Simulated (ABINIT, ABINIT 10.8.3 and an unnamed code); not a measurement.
# Excitons of KIO3 (R3): kernels and approximations

Aim: the absorption spectrum of KIO3 (R3) with electron-hole interaction, and what each part of the kernel does.

Calculated with ABINIT 10.8.3 and the unnamed code; PBEsol and many-body steps on it, plane waves.

**1. Set-up**

The structure is trigonal, space group R3 (No. 146). The conventional cell has a = 6.310 Å, b = 6.310 Å, c = 8.037 Å, α = 90.00°, β = 90.00°, γ = 120.00°. K has 12 O at 2.99 to 3.54 Å nearest. Nearest to I lie 3 O at 1.84 Å. Nearest to O lie 2 I at 1.84 to 2.72 Å and 4 K at 2.99 to 3.54 Å. Farther neighbours and most contacts between anions are not listed.

The cell and positions are those that the Materials Project relaxed with its own functionals (PBE, PBE+U or r2SCAN), kept fixed. Spin-orbit coupling is left out unless a step names it.

**2. Empty states on the mesh, 2×2×2 mesh, 68 bands**

This step: ABINIT 10.8.3; DFT, PBEsol, plane waves, norm-conserving pseudopotentials.

The sums over transitions need many empty states on a uniform mesh; this step solves for them.

Contents of run.abi:

```
acell 3*1.0 Angstrom
rprim 
  3.155098949409 1.821597227778 2.678999402088
  -3.155098949409 1.821597227778 2.678999402088
  0.000000000000 -3.643194455506 2.678999402123
ntypat 3
znucl 19 53 8
natom 5
typat 1 2 3 3 3
xred 
  0.505789000000 0.505789000000 0.505789000000
  0.004742000000 0.004742000000 0.004742000000
  0.599984000000 0.035378000000 0.057337000000
  0.035378000000 0.057337000000 0.599984000000
  0.057337000000 0.599984000000 0.035378000000
pp_dirpath "pseudos"
pseudos "K.upf, I.upf, O.upf"
ecut 36
ngkpt 2 2 2
nshiftk 1
shiftk 0 0 0
kptopt 1
chksymbreak 0
iscf -2
irdden 1
istwfk *1
nband 68
nbdbuf 6
tolwfr 1e-09
nstep 60
prtvol 0
indata_prefix "in"
outdata_prefix "out"
tmpdata_prefix "tmp"
```

Launch:

```
OMP_NUM_THREADS=1 mpirun -n 4 abinit run.abi > log
```

Numbers of over 12 decimals in the logs are rounded to 6 here.

The program printed:

```text
.Version 10.8.3 of ABINIT. v10.8.2 released Aug 2026.

 Symmetries : space group R3 (#146); Bravais hR (rhombohedral)
[... echo of the input left out ...]
== DATASET  1 ==================================================================
-   mpi_nproc: 4, omp_nthreads: 1 (-1 if OMP is not activated)

--- !DatasetInfo
iteration_state: {dtset: 1, }
dimensions: {natom: 5, nkpt: 4, mband: 68, nsppol: 1, nspinor: 1, nspden: 1, mpw: 6433, }
cutoff_energies: {ecut:  36.0, pawecutdg:  -1.0, }
[...]
1.02562    1.02562    1.07485    1.07746    1.07746    1.14749    1.14749    1.15512
   1.17763    1.19411    1.19411    1.23939    1.26304    1.26304    1.26650    1.26995
   1.28392    1.28392    1.29494    1.36035
 prteigrs : prtvol=0 or 1, do not print more k-points.

== END DATASET(S) ==============================================================
================================================================================

 -outvars: echo values of variables after computation  --------
            nband          68
             nkpt           4
          spgroup         146
 [... the other variables as echoed above ...]

 Calculation completed.
```

Elapsed: 24 s, on 4 MPI ranks of Intel Xeon Platinum 8259CL at 2.50GHz (Skylake/Cascade Lake), shared host; peak memory 0.35 GiB.

Numbers from this step:

```yaml
gap: 2.457 eV
k_of_the_valence_top: 0.5, 0.5, 0.5
k_of_the_conduction_bottom: 0.5, 0.5, 0.5
least_direct_gap: 2.457 eV
k_points_computed: 4
lowest_point_of_the_top_converged_band_above_the_valence_top: 31.90 eV
```

On this mesh the gap is 2.457 eV.

The density comes from a self-consistent run that is not shown.

**3. Screening, 2×2×2 mesh, 62 bands, screening to 98 eV**

The RPA dielectric matrix is built and inverted for each q.

This step: RPA screening on PBEsol, plane waves, norm-conserving pseudopotentials.

run.abi: that of step 2 with these lines changed.

```diff
@@ -23,10 +23,11 @@
 chksymbreak 0
-iscf -2
-irdden 1
 istwfk *1
-nband 68
-nbdbuf 6
-tolwfr 1e-09
-nstep 60
-prtvol 0
+occopt 1
+irdwfk 1
+optdriver 3
+nband 62
+ecuteps 3.6
+inclvkb 2
+awtr 1
+symchi 1
 indata_prefix "in"
```

The program printed:

```text
.Version 10.8.3 of ABINIT. v10.8.2 released Aug 2026.

 Symmetries : space group R3 (#146); Bravais hR (rhombohedral)
[... echo of the input left out ...]
== DATASET  1 ==================================================================
-   mpi_nproc: 4, omp_nthreads: 1 (-1 if OMP is not activated)

--- !DatasetInfo
iteration_state: {dtset: 1, }
dimensions: {natom: 5, nkpt: 4, mband: 62, nsppol: 1, nspinor: 1, nspden: 1, mpw: 6433, }
cutoff_energies: {ecut:  36.0, pawecutdg:  -1.0, }
[...]
--------------------------------------------------------------------------------
[... chi0 elements left out ...]
 For q-point:  0.000010 0.000020 0.000030
  dielectric constant =   4.2789
  dielectric constant without local fields =   5.0559

  Average fulfillment of the sum rule on Im[epsilon] for q-point    1 :     41.62  [%]
[... wings left out ...]
  q-point number  2        q = ( 0.500000, 0.000000, 0.000000) [r.l.u.]
--------------------------------------------------------------------------------
[... chi0 elements left out ...]
  Average fulfillment of the sum rule on Im[epsilon] for q-point    2 :     52.01  [%]

 [... 2 further q-points ...]
```

Elapsed: 13 s, on 4 MPI ranks; peak memory 0.7 GiB; 51 s of CPU time.

This step gave:

| Property | Result |
| --- | --- |
| ε∞ with local fields, on this mesh, along the program's q direction | 4.279 |
| the same without local fields | 5.056 |
| plasma frequency | 22.53 eV |
| plane waves in the screening matrix | 191 |

Local fields lower ε∞ by 15 %. On a Γ-centred mesh this coarse the value itself is usually too large, while a short band sum pulls it down.

**4. Self-energy, 2×2×2 mesh, 62 bands, screening to 98 eV**

The self-energy is evaluated for the states that the input lists, and the levels follow from it, in one-shot runs by the linearised quasiparticle equation.

This step: G0W0 on PBEsol, plane waves, norm-conserving pseudopotentials.

run.abi: that of step 3 with these lines changed.

```diff
@@ -26,8 +26,17 @@
 irdwfk 1
-optdriver 3
+optdriver 4
 nband 62
+gwcalctyp 0
+ecutsigx 36
+symsigma 1
+nkptgw 2
+kptgw 
+  0.5000000000 0.5000000000 0.5000000000
+  0.0000000000 0.0000000000 0.0000000000
+bdgw 
+  16 19
+  15 20
 ecuteps 3.6
-inclvkb 2
-awtr 1
-symchi 1
+irdscr 1
+ppmodel 1
 indata_prefix "in"
```

The program printed:

```text
.Version 10.8.3 of ABINIT. v10.8.2 released Aug 2026.

 Symmetries : space group R3 (#146); Bravais hR (rhombohedral)
[... echo of the input left out ...]
== DATASET  1 ==================================================================
-   mpi_nproc: 4, omp_nthreads: 1 (-1 if OMP is not activated)

--- !DatasetInfo
iteration_state: {dtset: 1, }
dimensions: {natom: 5, nkpt: 4, mband: 62, nsppol: 1, nspinor: 1, nspden: 1, mpw: 6433, }
cutoff_energies: {ecut:  36.0, pawecutdg:  -1.0, }
[...]
Band     E0 <VxcDFT>   SigX SigC(E0)      Z dSigC/dE  Sig(E)    E-E0       E
[...]
19   8.373 -16.604 -10.953  -2.843   0.784  -0.275 -14.401   2.202  10.575
       20   8.373 -16.604 -10.953  -2.843   0.784  -0.275 -14.401   2.202  10.575

== END DATASET(S) ==============================================================
================================================================================

 -outvars: echo values of variables after computation  --------
           etotal      0.0000000000E+00
            nband          62
             nkpt           4
          spgroup         146
 [... the other variables as echoed above ...]

 Calculation completed.
```

Elapsed: 6.8 s, on 4 MPI ranks; peak memory 0.52 GiB.

Numbers from this step:

- G0W0 gap on the points computed: 4.238 eV
- starting gap on the mesh: 2.457 eV
- k of the valence top: 0.5, 0.5, 0.5
- k of the conduction bottom: 0.5, 0.5, 0.5
- least direct G0W0 gap on the computed points: 4.238 eV

The gap on the mesh goes from 2.46 eV to 4.24 eV, a correction of +1.78 eV.

The gap opens by 1.781 eV; the next steps shift the empty bands rigidly by 1.781 eV.

**5. Excitons**

Light makes an electron and a hole together. The Bethe-Salpeter equation adds their screened attraction and their exchange, in a window of bands around the gap.

This step: Bethe-Salpeter equation on PBEsol with a scissors shift, plane waves, norm-conserving pseudopotentials.

run.abi: that of step 4 with these lines changed.

```diff
@@ -26,17 +26,17 @@
 irdwfk 1
-optdriver 4
-nband 62
-gwcalctyp 0
-ecutsigx 36
-symsigma 1
-nkptgw 2
-kptgw 
-  0.5000000000 0.5000000000 0.5000000000
-  0.0000000000 0.0000000000 0.0000000000
-bdgw 
-  16 19
-  15 20
+optdriver 99
+bs_calctype 1
+mbpt_sciss 1.781 eV
+bs_loband 9
+nband 21
+bs_exchange_term 1
+bs_coulomb_term 11
+bs_coupling 0
+bs_algorithm 1
+bs_freq_mesh 0 10 0.1 eV
+zcut 0.15 eV
 ecuteps 3.6
+ecutwfn 18
+inclvkb 2
 irdscr 1
-ppmodel 1
 indata_prefix "in"
```

The program printed:

```text
.Version 10.8.3 of ABINIT. v10.8.2 released Aug 2026.

 Symmetries : space group R3 (#146); Bravais hR (rhombohedral)
[... echo of the input left out ...]
== DATASET  1 ==================================================================
-   mpi_nproc: 4, omp_nthreads: 1 (-1 if OMP is not activated)

--- !DatasetInfo
iteration_state: {dtset: 1, }
dimensions: {natom: 5, nkpt: 4, mband: 21, nsppol: 1, nspinor: 1, nspden: 1, mpw: 2302, }
cutoff_energies: {ecut:  18.0, pawecutdg:  -1.0, }
electrons: {nelect:   3.40000000E+01, charge:   0.00000000E+00, occopt:   1.00000000E+00, tsmear:   1.00000000E-02, }

 Exciton: Calculation of dielectric properties by solving the Bethe-Salpeter equation
 in frequency domain and reciprocal space on a transitions basis set.
 Based on a program developed by L. Reining, V. Olevano, F. Sottile,
 S. Albrecht, and G. Onida. Incorporated in ABINIT by M. Giantomassi.

.Using double precision arithmetic ; gwpc =  8

[... cell and pseudopotentials left out ...]
--------------------------------------------------------------------------------

 ==== K-mesh for the wavefunctions ====
 Number of points in the irreducible wedge :     4
[... list of points left out ...]
 Together with  3 symmetry operations and time-reversal symmetry
 yields     8 points in the full Brillouin Zone.

 ==== Q-mesh for the screening function ====
 Number of points in the irreducible wedge :     4
[... list of points left out ...]
 Together with  3 symmetry operations and time-reversal symmetry
 yields     8 points in the full Brillouin Zone.

 vcoul_init : cutoff-mode = AUXILIARY_FUNCTION
 q-points for optical limit:   1
     1)      0.000010    0.000020    0.000030
 setmesh: FFT mesh size selected  =    24x   24x   24
          total number of points  =        13824

 ==== Fundamental parameters for the solution of the Bethe-Salpeter equation: ====
 Algorithm: Direct diagonalization.
 Dimension of the v, W matrices,  npweps  = 191
 Cutoff for the wavefunctions,    npwwfn  = 2265
 Number of k-points in the IBZ,   nkibz   = 4
 Highest empty band included,     nband   = 21
 === Spin UP ===
 Number of resonant transitions          288
 Lowest occupied state                   9
 Highest occupied state                  17
 Lowest unoccupied state                 18
 Highest unoccupied state                21
 Minimum frequency [eV]           Emin    =   0.00
 Maximum frequency [eV]           Emax    =  10.00
 Frequency step [eV]              dE      =   0.10
 Lorentzian broadening [eV]       eta     =   0.15
 RPA L0 with KS energies and KS wavefunctions
 Scissors operator energy [eV] =          1.78
 Local fields effects (v term) included
 Excitonic effects (W term) included
 Full W_GG' included
 W is read from an external SCR file
 Resonant-only calculation (Hermitian case)

 Calculating epsilon_Macro(q-->0,w), along the following directions:
 q = (  1.359154  0.000000  0.000000) [r.l.u.]
 q = (  0.000000  1.359154  0.000000) [r.l.u.]
 q = (  0.000000  0.000000  1.359154) [r.l.u.]
 q = (  0.948925 -0.948925  0.000000) [r.l.u.]
 q = (  0.547862  0.547862 -1.095724) [r.l.u.]
 q = (  0.805734  0.805734  0.805734) [r.l.u.]
 Number of electrons calculated from density =   33.9710; Expected =   34.0000
 average of density, n =  0.054491
 r_s =    1.6363
 omega_plasma =   22.5173 [eV]

. Writing resonant excitonic Hamiltonian on file out_BSR; file size=   0.00 [Gb].
 Direct diagonalization of the resonant excitonic Hamiltonian, Matrix size= 288
. Using LAPACK sequential version.
 Excitonic eigenvalues in eV up to n=   32
   3.13044   3.13265   3.68304   3.68728   3.89865   3.90398   3.93174   3.97857
   4.27541   4.34503   4.34601   4.50053   4.55994   4.65250   4.65461   4.73150
   4.88647   4.89483   5.00659   5.08288   5.08552   5.12754   5.15982   5.16333
   5.18921   5.28385   5.31988   5.32114   5.39135   5.41984   5.42275   5.43320

 First excitonic eigenvalue=    3.13 [eV]
 Last  excitonic eigenvalue=   15.78 [eV]

 GW  direct gap       4.24  0.00 [eV]
 EXC direct gap       3.13  0.00 [eV]
 EXC binding energy   1.11  0.00 [eV]

 Excitonic eigenvalues up to the GW energy gap [eV]
  1 (  3.13  0.00)
  2 (  3.13  0.00)
  3 (  3.68  0.00)
  4 (  3.69  0.00)
  5 (  3.90  0.00)
  6 (  3.90  0.00)
  7 (  3.93  0.00)
  8 (  3.98  0.00)

 Macroscopic dielectric function:
 omega [eV] <KS_RPA_nlf>  <GW_RPA_nlf>  <BSE>
   0.0000   5.3952   0.0000   4.0490   0.0000   4.5197   0.0000
   0.1000   5.3986   0.0102   4.0499   0.0027   4.5216   0.0057
   0.2000   5.4087   0.0206   4.0526   0.0055   4.5272   0.0115
   0.3000   5.4258   0.0313   4.0572   0.0083   4.5367   0.0173
   0.4000   5.4501   0.0424   4.0636   0.0111   4.5502   0.0234
   0.5000   5.4818   0.0541   4.0719   0.0140   4.5677   0.0296
   0.6000   5.5216   0.0667   4.0822   0.0169   4.5895   0.0362
   0.7000   5.5700   0.0804   4.0944   0.0199   4.6156   0.0431
   0.8000   5.6277   0.0955   4.1087   0.0230   4.6465   0.0505
   0.9000   5.6959   0.1125   4.1250   0.0263   4.6825   0.0584

 Writing KS-RPA macroscopic dielectric function without local fields to file: out_RPA_NLF_MDF
 Writing GW-RPA macroscopic dielectric function without local fields to file: out_GW_NLF_MDF
 Writing EXC Macroscopic dielectric function to file: out_EXC_MDF

== END DATASET(S) ==============================================================
================================================================================

 -outvars: echo values of variables after computation  --------
           etotal      0.0000000000E+00
            nband          21
             nkpt           4
          spgroup         146
 [... the other variables as echoed above ...]

 Calculation completed.
```

Wall time 11 s (4 MPI ranks); peak memory 0.36 GiB; 41 s of CPU time.

Numbers from this step:

```yaml
direct_gap_of_the_transition_levels: 4.238 eV
transitions_in_the_window: 288
first_strong_exciton_over_a_fiftieth_of_the_strongest_listed: 3.130 eV
lowest_state: 3.130 eV
binding_of_the_lowest_state_below_the_direct_gap: 1.108 eV
coulomb_term_of_one_mesh_cell: 1.057 eV
```

The binding is 1.0 times the screened Coulomb term of one mesh cell (1.06 eV), so it is not shown settled.

The lowest state lies at 3.130 eV, 1.108 eV under the direct gap.

Lines within 3 meV are set at the lowest of them, and the highest group, which the list may cut short, is left out. Exciton lines, with heights relative to the strongest:

```csv
position (eV),lines merged,"oscillator strength, relative"
3.130,2,100
3.683,1,7.6
3.687,1,8.3
3.899,1,1.4
3.904,1,1.0
3.932,1,0.4
3.979,1,2.8
4.275,1,50
4.345,2,36
4.500,1,0.1
4.560,1,1.2
4.652,2,0.5
```

The ε₂ has structure finer than the step of the table below, so its rows give means over 0.25 eV, whole bins alone (the curve runs from 0 to 10 eV). Peaks (eV: height): BSE 3.100: 10.7, 4.300: 9.48, 6.800: 4.57; no electron-hole interaction 4.200: 8.44, 5.400: 11.1, 6.100: 6.53, 6.800: 7.15, 7.600: 4.22, 9.500: 7.48; Kohn-Sham, no shift 2.500: 8.37, 3.600: 10.7, 4.300: 6.72, 5.000: 7.33, 6.500: 4.33, 7.800: 7.49.

Mean over the three Cartesian directions of q; broadening 0.15 eV; transition window only. Limits: finite bands, cutoff and mesh; no spin-orbit coupling; coarse k mesh; exciton not shown settled in the k mesh. ε₂ against photon energy; means over each step:

```
photon energy (eV)     BSE  no electron-hole interaction  Kohn-Sham, no shift
              0.25  0.0143                       0.00684               0.0259
              0.50  0.0295                        0.0139               0.0541
              0.75  0.0466                        0.0214               0.0877
              1.00  0.0670                        0.0295                0.132
              1.25  0.0926                        0.0386                0.196
              1.50   0.127                        0.0492                0.303
              1.75   0.178                        0.0617                0.515
              2.00   0.259                        0.0772                 1.11
              2.25   0.406                        0.0969                 3.78
              2.50   0.741                         0.123                 6.94
              2.75    1.83                         0.161                 3.01
              3.00    6.66                         0.217                 2.88
              3.25    7.25                         0.313                 3.48
              3.50    3.06                         0.503                 7.40
              3.75    2.98                          1.01                 8.43
              4.00    3.53                          3.21                 4.46
              4.25    7.53                          7.11                 5.91
              4.50    4.95                          3.38                 4.55
              4.75    2.89                          2.80                 4.29
              5.00    3.53                          3.35                 6.27
              5.25    2.72                          6.74                 3.98
              5.50    2.49                          8.93                 2.81
              5.75    3.57                          4.60                 3.56
              6.00    3.58                          5.76                 3.40
              6.25    3.13                          4.82                 3.35
              6.50    3.31                          4.12                 3.76
              6.75    4.12                          6.25                 2.19
              7.00    3.92                          4.25                 3.22
              7.25    3.03                          2.89                 4.66
              7.50    2.10                          3.40                 4.75
              7.75    1.84                          3.54                 6.74
              8.00    2.13                          3.28                 3.67
              8.25    2.77                          3.84                 1.94
              8.50    2.80                          2.33                 1.15
              8.75    2.31                          2.93                0.717
              9.00    1.91                          4.67                0.786
              9.25    1.40                          4.55                0.798
              9.50    1.15                          6.70                0.397
              9.75    1.07                          4.12                0.296
```

(Continued in part 2 of 3.)

[Paths, hosts, dates, memory and timing lines, banners, echoed tables and standing remarks are left out of the program output.]

[Logs are printed without paths, hosts, clocks, repeated set-up lines and the standing remarks that a program may print on its own settings, such as how far it seeks lower states.]

[Runs of the session that timed out or met a known fault of the program may be left out.]

[Hosts, paths, dates, database ids (printed as entryN), source tags and the programs' standing remarks are cut or masked in the printed files.]

[G0W0 gaps are taken among the corrected bands and points alone; a level outside them can change the order at an edge.]

[Where the unnamed code stands beside ABINIT at settings called matched, ABINIT's density can come from a denser mesh and the files from another edition; pairs whose starting gaps differed by over 0.03 eV were left out, so agreement reads better than it is.]
